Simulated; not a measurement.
# Tc of BaSi2 (P-3m1) from its phonons, part 2 of 2

Each step names its level of theory.

So far, log mean phonon energy ħω_log (meV): step 2 (electron–phonon run: spin–orbit coupling) 21.1.

## Step 3: Electron–phonon run: phonons taken to their low-smearing limit

The phonons between the solved wavevectors can be interpolated plainly or with the electrons' self-energy, which keeps Kohn anomalies.

This step: DFT PBEsol, scalar-relativistic, plane waves, PAW.

Contents of input.yaml:

```yaml
crystal:
  lattice:
    - [4.032107848, 0.0, 0.0]
    - [-2.016053924, 3.4919078272, 0.0]
    - [0.0, 0.0, 5.2143172357]
  atoms:
    - { symbol: Ba, position: [0.0, 0.0, 0.0] }
    - { symbol: Si, position: [0.3333333333, 0.6666666667, 0.439030421] }
    - { symbol: Si, position: [0.6666666667, 0.3333333333, 0.560969579] }
kpoints:
  mp_grid: { grid: [9, 9, 6] }
hamiltonian:
  xc: pbesol
scf:
  occupations: { method: methfessel_paxton, width: 0.2 }
output:
  eigenvalues: true
phonons:
  method: dfpt
  qmesh: [3, 3, 3]
  temperatures: { t_max: 1000, t_step: 50 }
  qpath:
    path:
      - [[0.0, 0.0, 0.0], [0.5, 0.0, 0.0], [0.33333333, 0.33333333, 0.0], [0.0, 0.0, 0.0], [0.0, 0.0, 0.5], [0.5, 0.0, 0.5], [0.33333333, 0.33333333, 0.5], [0.0, 0.0, 0.5]]
      - [[0.5, 0.0, 0.5], [0.5, 0.0, 0.0]]
    npoints: 6
  electrical_resistivity:
    mesh: [18, 18, 12]
    temperatures: [20.0, 50.0, 80.0, 100.0, 150.0, 200.0, 273.0, 300.0, 400.0, 500.0, 600.0, 800.0]
  superconductivity: { mesh: [18, 18, 12] }
  electron_occupations: {}
```

The run is started by

```
$ dft run input.yaml --threads 16 --pin off --max-ram 122880MiB --backend cuda --events-out ev --progress --plain --runs-dir out
```

Numbers of over 12 decimals in the logs are rounded to 6 here.

Output:

```text
[...]
Crystal: 3 atoms, lattice volume = 73.416 Å³
Basis set: ecut = 420 eV, 1421 PW (Γ), exchange–correlation on 54×54×72 points (8 copies of the dense FFT grid, shifted against one another)
Bands: 13, of which v1, the nominal top of the filled ones, is band 9 counted from 1 (8 counted from 0)
Symmetry: 12 space group operations
k-points: 62 of 486
[...]
SCF iter   1: F=—  HF=-7106.903211 eV  |F-HF|=—  |Δ(HF+E_count)|=         —  Δρ=3.69e-3  dr2=3.24e-2  ethr=1.77e-3  ⟨swp⟩=6.4  Hψ=5541  notcnv=0
[...]
SCF iter   2: F=—  HF=-7106.897962 eV  |F-HF|=—  |Δ(HF+E_count)|=   5.25e-3  S|Δr|=    0.00e0  Δρ=2.28e-3  dr2=1.31e-2  ethr=1.80e-4  ⟨swp⟩=1.0  Hψ=1302  notcnv=0
[...]
SCF iter   8: F=-7106.894615 eV  HF=-7106.894615 eV  |F-HF|=2.73e-12  |Δ(HF+E_count)|=  2.65e-10  S|Δr|=    0.00e0  Δρ=9.27e-8  dr2=3.17e-12  ethr=1.00e-12  ⟨swp⟩=4.6  Hψ=5061  notcnv=0
SCF 1 converged in 8 iterations: F = -7106.894615 eV  dr2 = 3.17e-12
[...]
SCF iter   1: F=—  HF=-7106.894613 eV  |F-HF|=—  |Δ(HF+E_count)|=         —  Δρ=1.16e-7  dr2=1.17e-11  ethr=2.75e-8  ⟨swp⟩=3.5  Hψ=8243  notcnv=0
eigensolver tolerance schedule: the retry pair's looser diagonalisation over-reported the residual by 422069.04 of it (diagonalisation noise at an unbounded share of the residual, at the tolerance the schedule requests for it); recorded, not acted on — ethr = c·dr2/N_el stays at c = 1.0e-1
[...]
SCF iter   2: F=—  HF=-7106.894615 eV  |F-HF|=—  |Δ(HF+E_count)|=   1.70e-6  S|Δr|=    0.00e0  Δρ=1.04e-7  dr2=1.03e-11  ethr=1.00e-12  ⟨swp⟩=3.0  Hψ=1654  notcnv=0
[...]
SCF 2 converged in 3 iterations: F = -7106.894615 eV  dr2 = 3.27e-12
[...]
SCF 3 converged in 8 iterations: F = -7106.894615 eV  dr2 = 3.12e-12
[...]
SCF converged after 8 iterations
[...]
vibrations of 27 cells: unjudged by the run; compare a larger repeat
[...]
the phonons at fermi_dirac 0.1 eV with the self-energy from electron–hole pairs on 12×12×12 points, each step in 2 parts for a fine mesh, relative to a high Fermi–Dirac smearing of 1.452 eV (with one as wide about the Fermi level of the force constants' own smearing, their change differs by 4.7 % of the smaller change): λ moves by +1.4 % from that by Fourier interpolation alone
  a lower smearing would change λ by some 0.9 %
--- Superconductivity: potentials and phonons of a 3×3×3 supercell, these at fermi_dirac 0.1 eV ---
           mesh         λ    ħω_log (meV)  μ* declared at (meV)
       18×18×12    0.5021          19.934               25.782
          9×9×6    0.3752          20.111               25.855
  λ by the species' shares of the modes' patterns: Ba 0.1491, Si 0.3530
[...]
0.08      3.775         3.874         3.474         2.485         3.583         2.698          2.685
      0.10      2.859         2.926         2.547         1.853         2.650         2.039          2.033
      0.12      2.075         2.120         1.794         1.320         1.887         1.477          1.478
      0.13      1.735         1.770         1.479         1.090         1.567         1.232          1.237
      0.14      1.429         1.457         1.204         0.886         1.286         1.013          1.021
      0.16      0.920         0.937         0.762         0.552         0.830         0.649          0.662
      0.20      0.286         0.290         0.240         0.154         0.281         0.199          0.213
[...]
vibrations of 27 cells: unjudged by the run; compare a larger repeat
[...]
a lower smearing would change λ by some 0.9 %
```

The job ended after 58 s (1 × NVIDIA GB200 with 16 threads of Arm Neoverse V2, shared host; peak memory 5.5 GiB; 7 min of CPU time).

This step gave:

| Property | Result |
| --- | --- |
| highest frequency, solved or plainly interpolated | 418.1 cm⁻¹ |
| resistivity at 300 K | 28.69 μΩ cm, mean of the axes |
| coupling constant λ | 0.5021 |
| density of states at the Fermi level | 0.6586 states/eV a spin and cell |
| log mean phonon energy ħω_log | 19.93 meV |
| transport coupling constant λ_tr | 0.5084, 0.5084, 0.5538 (xx, yy, zz) |
| Drude plasma energy | 4.329, 4.329, 3.335 eV (xx, yy, zz) |
| resistivity times mean free path | 19.19, 19.19, 27.24 × 10⁻¹⁶ Ω m² (xx, yy, zz) |
| second-moment phonon energy ħω₂ | 25.78 meV |

Transition temperatures:

```
  μ*  McMillan Tc (K)  Allen–Dynes Tc (K)  isotropic Fermi-surface Tc (K)  isotropic full bandwidth Tc (K)  anisotropic Fermi-surface Tc (K)  anisotropic full bandwidth Tc (K)  anisotropic narrow window Tc (K)
0.08             3.77                3.87                            3.47                             2.48                              3.58                                2.7                              2.68
 0.1             2.86                2.93                            2.55                             1.85                              2.65                               2.04                              2.03
0.12             2.07                2.12                            1.79                             1.32                              1.89                               1.48                              1.48
0.13             1.73                1.77                            1.48                             1.09                              1.57                               1.23                              1.24
0.14             1.43                1.46                             1.2                            0.886                              1.29                               1.01                              1.02
0.16             0.92               0.937                           0.762                            0.552                              0.83                              0.649                             0.662
 0.2            0.286                0.29                            0.24                            0.154                             0.281                              0.199                             0.213
```

## Step 4: Electron–phonon run: the database cell, unrelaxed

The base functional is run at the starting cell, unrelaxed, so that the lattice constant is the database's and not the functional's.

Changes to input.yaml since step 3:

```diff
@@ -2,9 +2,9 @@
   lattice:
-    - [4.032107848, 0.0, 0.0]
-    - [-2.016053924, 3.4919078272, 0.0]
-    - [0.0, 0.0, 5.2143172357]
+    - [4.047, 0.0, 0.0]
+    - [-2.0235, 3.5048048091, 0.0]
+    - [0.0, 0.0, 5.33]
   atoms:
     - { symbol: Ba, position: [0.0, 0.0, 0.0] }
-    - { symbol: Si, position: [0.3333333333, 0.6666666667, 0.439030421] }
-    - { symbol: Si, position: [0.6666666667, 0.3333333333, 0.560969579] }
+    - { symbol: Si, position: [0.3333333333, 0.6666666667, 0.432] }
+    - { symbol: Si, position: [0.6666666667, 0.3333333333, 0.568] }
 kpoints:
@@ -30,2 +30 @@
   superconductivity: { mesh: [18, 18, 12] }
-  electron_occupations: {}
```

Output:

```text
[...]
Crystal: 3 atoms, lattice volume = 75.600 Å³
Basis set: ecut = 420 eV, 1457 PW (Γ), exchange–correlation on 60×60×72 points (8 copies of the dense FFT grid, shifted against one another)
Bands: 13, of which v1, the nominal top of the filled ones, is band 9 counted from 1 (8 counted from 0)
Symmetry: 12 space group operations
k-points: 62 of 486
[...]
SCF iter   1: F=—  HF=-7106.889825 eV  |F-HF|=—  |Δ(HF+E_count)|=         —  Δρ=3.89e-3  dr2=3.28e-2  ethr=1.77e-3  ⟨swp⟩=6.3  Hψ=5521  notcnv=0
[...]
SCF iter   2: F=—  HF=-7106.884509 eV  |F-HF|=—  |Δ(HF+E_count)|=   5.32e-3  S|Δr|=    0.00e0  Δρ=2.38e-3  dr2=1.31e-2  ethr=1.82e-4  ⟨swp⟩=1.0  Hψ=1302  notcnv=0
[...]
SCF iter   8: F=-7106.881147 eV  HF=-7106.881147 eV  |F-HF|=9.09e-13  |Δ(HF+E_count)|=  8.82e-11  S|Δr|=    0.00e0  Δρ=1.02e-7  dr2=9.13e-12  ethr=1.00e-12  ⟨swp⟩=5.2  Hψ=6552  notcnv=0
SCF 1 converged in 8 iterations: F = -7106.881147 eV  dr2 = 9.13e-12
[...]
SCF iter   2: F=—  HF=-7106.881147 eV  |F-HF|=—  |Δ(HF+E_count)|=   2.82e-6  S|Δr|=    0.00e0  Δρ=9.22e-8  dr2=6.98e-12  ethr=1.00e-12  ⟨swp⟩=3.2  Hψ=4652  notcnv=0
[...]
SCF 2 converged in 3 iterations: F = -7106.881147 eV  dr2 = 3.50e-12
[...]
SCF 3 converged in 8 iterations: F = -7106.881147 eV  dr2 = 9.18e-12
[...]
SCF converged after 8 iterations
[...]
vibrations of 27 cells: unjudged by the run; compare a larger repeat
[...]
--- Superconductivity: potentials and phonons of a 3×3×3 supercell ---
           mesh         λ    ħω_log (meV)  μ* declared at (meV)
       18×18×12    0.3235          19.809               25.791
          9×9×6    0.3099          19.889               25.733
  λ by the species' shares of the modes' patterns: Ba 0.0953, Si 0.2282
[...]
0.08      0.451         0.457         0.392         0.392         0.411         0.411          0.411
      0.10      0.221         0.224         0.186         0.186         0.199         0.200          0.200
      0.12      0.089         0.090    none_found    none_found    none_found    none_found     none_found
      0.13      0.052         0.052    none_found    none_found    none_found    none_found     none_found
      0.14      0.027         0.028    none_found    none_found    none_found    none_found     none_found
      0.16      0.005         0.005    none_found    none_found    none_found    none_found     none_found
      0.20      0.000         0.000    none_found    none_found    none_found    none_found     none_found
  none_found: no transition down to 0.1 K
[...]
not converged in the mesh (λ): between neighbouring meshes, the two finest first, λ moves by 4.22 % and the anisotropic transition temperature over the full bandwidth at μ* = 0.13 by nothing (neither mesh has one); converged means that the two finest part by at most 2.00 % and 5.00 %
  vibrations of 27 cells: unjudged by the run; compare a larger repeat
[...]
```

Wall time 46 s (1 × NVIDIA GB200 with 16 threads); peak memory 4.9 GiB.

Numbers from this step:

```
volume per atom                                   : 25.20 Å³/atom
zero-point energy                                 : 0.1079 eV/cell
highest frequency, solved or plainly interpolated : 399.4 cm⁻¹
Debye temperature (second moment)                 : 411 K
resistivity at 300 K                              : 30.12 μΩ cm, mean of the axes
coupling constant λ                               : 0.3235
density of states at the Fermi level              : 0.4292 states/eV a spin and cell
log mean phonon energy ħω_log                     : 19.81 meV
transport coupling constant λ_tr                  : 0.3171, 0.3171, 0.3515 (xx, yy, zz)
Drude plasma energy                               : 3.774, 3.774, 3.08 eV (xx, yy, zz)
resistivity times mean free path                  : 24.59, 24.59, 31.53 × 10⁻¹⁶ Ω m² (xx, yy, zz)
second-moment phonon energy ħω₂                   : 25.79 meV
```

An empty cell: under 1 mK by a formula, or no transition down to the floor of the Eliashberg search. Transition temperatures:

```
  μ*  McMillan Tc (K)  Allen–Dynes Tc (K)  isotropic Fermi-surface Tc (K)  isotropic full bandwidth Tc (K)  anisotropic Fermi-surface Tc (K)  anisotropic full bandwidth Tc (K)  anisotropic narrow window Tc (K)
0.08            0.451               0.457                           0.392                            0.392                             0.411                              0.411                             0.411
 0.1            0.221               0.224                           0.186                            0.186                             0.199                                0.2                               0.2
0.12           0.0894              0.0903                               -                                -                                 -                                  -                                 -
0.13           0.0516              0.0521                               -                                -                                 -                                  -                                 -
0.14           0.0273              0.0276                               -                                -                                 -                                  -                                 -
0.16          0.00542             0.00547                               -                                -                                 -                                  -                                 -
 0.2                -                   -                               -                                -                                 -                                  -                                 -
```

The Eliashberg function α²F has structure finer than the step of the table below, so its rows give means over 1 meV, whole bins alone (the curve runs from 0.191 to 48.8 meV). Peaks (meV: height): α²F 8.2: 0.104, 21.6: 0.424, 23.5: 0.678, 29.6: 0.436, 43.4: 0.364; α²F tr 8.2: 0.138, 21.6: 0.429, 23.5: 0.568, 29.6: 0.333, 43.8: 0.405.

The Eliashberg function α²F by phonon energy; means over each step:

```
phonon energy (meV)      α²F   α²F tr
                  1   8.1e-6        0
                  2   4.1e-4   1.6e-4
                  3  0.00136   7.6e-4
                  4  0.00279  0.00205
                  5  0.00503  0.00464
                  6  0.00921  0.00991
                  7   0.0173   0.0198
                  8   0.0692   0.0882
                  9   0.0932    0.112
                 10   0.0937    0.115
                 11   0.0841   0.0885
                 12   0.0445   0.0426
                 13  0.00324  0.00298
                 14        0        0
                 15   4.7e-4   6.0e-4
                 16  0.00992   0.0119
                 17   0.0298   0.0332
                 18   0.0388   0.0487
                 19   0.0561   0.0710
                 20    0.130    0.146
                 21    0.229    0.238
                 22    0.296    0.286
                 23    0.325    0.272
                 24    0.268    0.229
                 25   0.0189   0.0175
                 26   3.7e-4   3.9e-4
                 27        0        0
                 28   8.2e-4   9.2e-4
                 29    0.219    0.196
                 30    0.247    0.185
                 31   0.0735   0.0641
                 32   0.0570   0.0519
                 33   0.0507   0.0469
                 34   0.0473   0.0443
                 35   0.0463   0.0437
                 36   0.0488   0.0464
                 37   0.0588   0.0570
                 38   0.0496   0.0477
                 39   0.0310   0.0307
                 40   0.0470   0.0458
                 41   0.0526   0.0529
                 42   0.0430   0.0480
                 43    0.156    0.152
                 44    0.287    0.320
                 45    0.128    0.151
                 46   0.0765   0.0846
                 47   0.0580   0.0583
                 48   0.0751   0.0704
```

The Eliashberg function α²F has structure finer than the step of the table below, so its rows give means over 2 meV, whole bins alone (the curve runs from 0.191 to 48.8 meV). Peaks (meV: height): α²F 8.2: 0.104, 21.6: 0.424, 23.5: 0.678, 29.6: 0.436, 43.4: 0.364; Ba 8.2: 0.094, 11.3: 0.0944, 21.6: 0.0325, 23.5: 0.0422; Si 21.6: 0.392, 23.5: 0.635, 29.6: 0.431, 43.4: 0.364.

The Eliashberg function α²F by phonon energy; means over each step:

```
phonon energy (meV)      α²F       Ba       Si
                  2   4.8e-4   3.3e-4   1.1e-4
                  4  0.00287  0.00217   7.0e-4
                  6  0.00950  0.00764  0.00182
                  8   0.0632   0.0566  0.00654
                 10   0.0907   0.0850  0.00572
                 12   0.0453   0.0417  0.00360
                 14        0        0        0
                 16   0.0108  0.00109  0.00976
                 18   0.0389  0.00496   0.0340
                 20    0.129   0.0151    0.114
                 22    0.270   0.0205    0.250
                 24    0.250   0.0173    0.233
                 26  0.00160   9.5e-5  0.00150
                 28   0.0291   4.8e-4   0.0286
                 30    0.225  0.00262    0.222
                 32   0.0580   4.7e-4   0.0575
                 34   0.0476   2.7e-4   0.0474
                 36   0.0506   2.1e-4   0.0504
                 38   0.0467   1.9e-4   0.0465
                 40   0.0461   1.8e-4   0.0459
                 42   0.0491   1.4e-4   0.0489
                 44    0.243   3.7e-4    0.243
                 46   0.0795   1.4e-4   0.0794
```

Anisotropic full-bandwidth solution, weighted at the Fermi level. Gaps:

```
mu*  T (K)  mean gap (meV)  5 % (meV)  95 % (meV)  mean Z
0.1   0.05          0.0298     0.0243      0.0337    1.33
0.1    0.1          0.0284     0.0232      0.0322    1.33
0.1   0.15          0.0229     0.0187       0.026    1.33
0.1   0.18          0.0155     0.0126      0.0177    1.33
```

Share of the Fermi-level states against lambda of a state:

```
lambda of a state  share of the Fermi-level states
           0.2260                                0
           0.2320                           4.0e-4
           0.2380                                0
           0.2440                                0
           0.2500                                0
           0.2570                                0
           0.2630                                0
           0.2690                           0.0092
           0.2750                           0.0215
           0.2820                           0.0985
           0.2880                            0.028
           0.2940                           0.0847
           0.3000                           0.0367
           0.3060                           0.0428
           0.3130                           0.0403
           0.3190                           0.0481
           0.3250                           0.0977
           0.3310                           0.0216
           0.3380                            0.105
           0.3440                            0.131
           0.3500                            0.164
           0.3560                           0.0697
           0.3630                           1.0e-4
           0.3690                                0
```

## Step 5: Summary of results

| Item | Value |
| --- | --- |
| meshes | q 3×3×3, k 9×9×6, scattering 18×18×12 |
| coupling constant λ | 0.324 |
| log mean phonon energy ħω_log | 19.8 meV |
| Allen–Dynes Tc at μ* = 0.1 | 0.224 K |
| Allen–Dynes Tc at μ* = 0.13 | 0.0521 K |
| anisotropic Eliashberg Tc at μ* = 0.1 | 0.2 K |

In the last run (PBEsol, database cell, q 3×3×3, k 9×9×6, scattering 18×18×12), with λ = 0.32 and ħω_log = 19.8 meV, Tc at μ* = 0.13 is 0.052 K by McMillan's formula and 0.052 K by Allen and Dynes's. Measured: transition temperature: 6.8 K (Tc from earlier experiment; earlier literature sample of the trigonal phase; quoted in “Enhancing the superconducting transition temperature of BaSi2 by structural tuning”, 2010, arxiv:1011.1351). At μ* = 0.13 the calculation gives 0.052 K, far below it; λ may be underestimated on these meshes, μ* may be smaller, or the pairing may not be by phonons alone. Raising μ* from 0.10 to 0.16 lowers the Allen–Dynes value from 0.22 to 0.0055 K. By the run's own test λ is not converged in the fine mesh: it moves by 4 % between the two finest, and by up to 57 % in the other runs. The run's transport test calls it not converged in the mesh; ρ(300 K) moves by 11 % in the component that moves most. Over the runs, λ takes the values 0.675, 0.502 and 0.324, in the order shown. μ* is a typed number, phonons are harmonic, and spin fluctuations are left out; at μ* = 0.13 McMillan's formula turns 1 % in λ into about 13 % in Tc.

[Logs are printed without paths, hosts, clocks, repeated set-up lines and the standing remarks that a program may print on its own settings, such as how far it seeks lower states.]

[Hosts, paths, dates, database ids (printed as entryN), source tags and the programs' standing remarks are cut or masked in the printed files.]
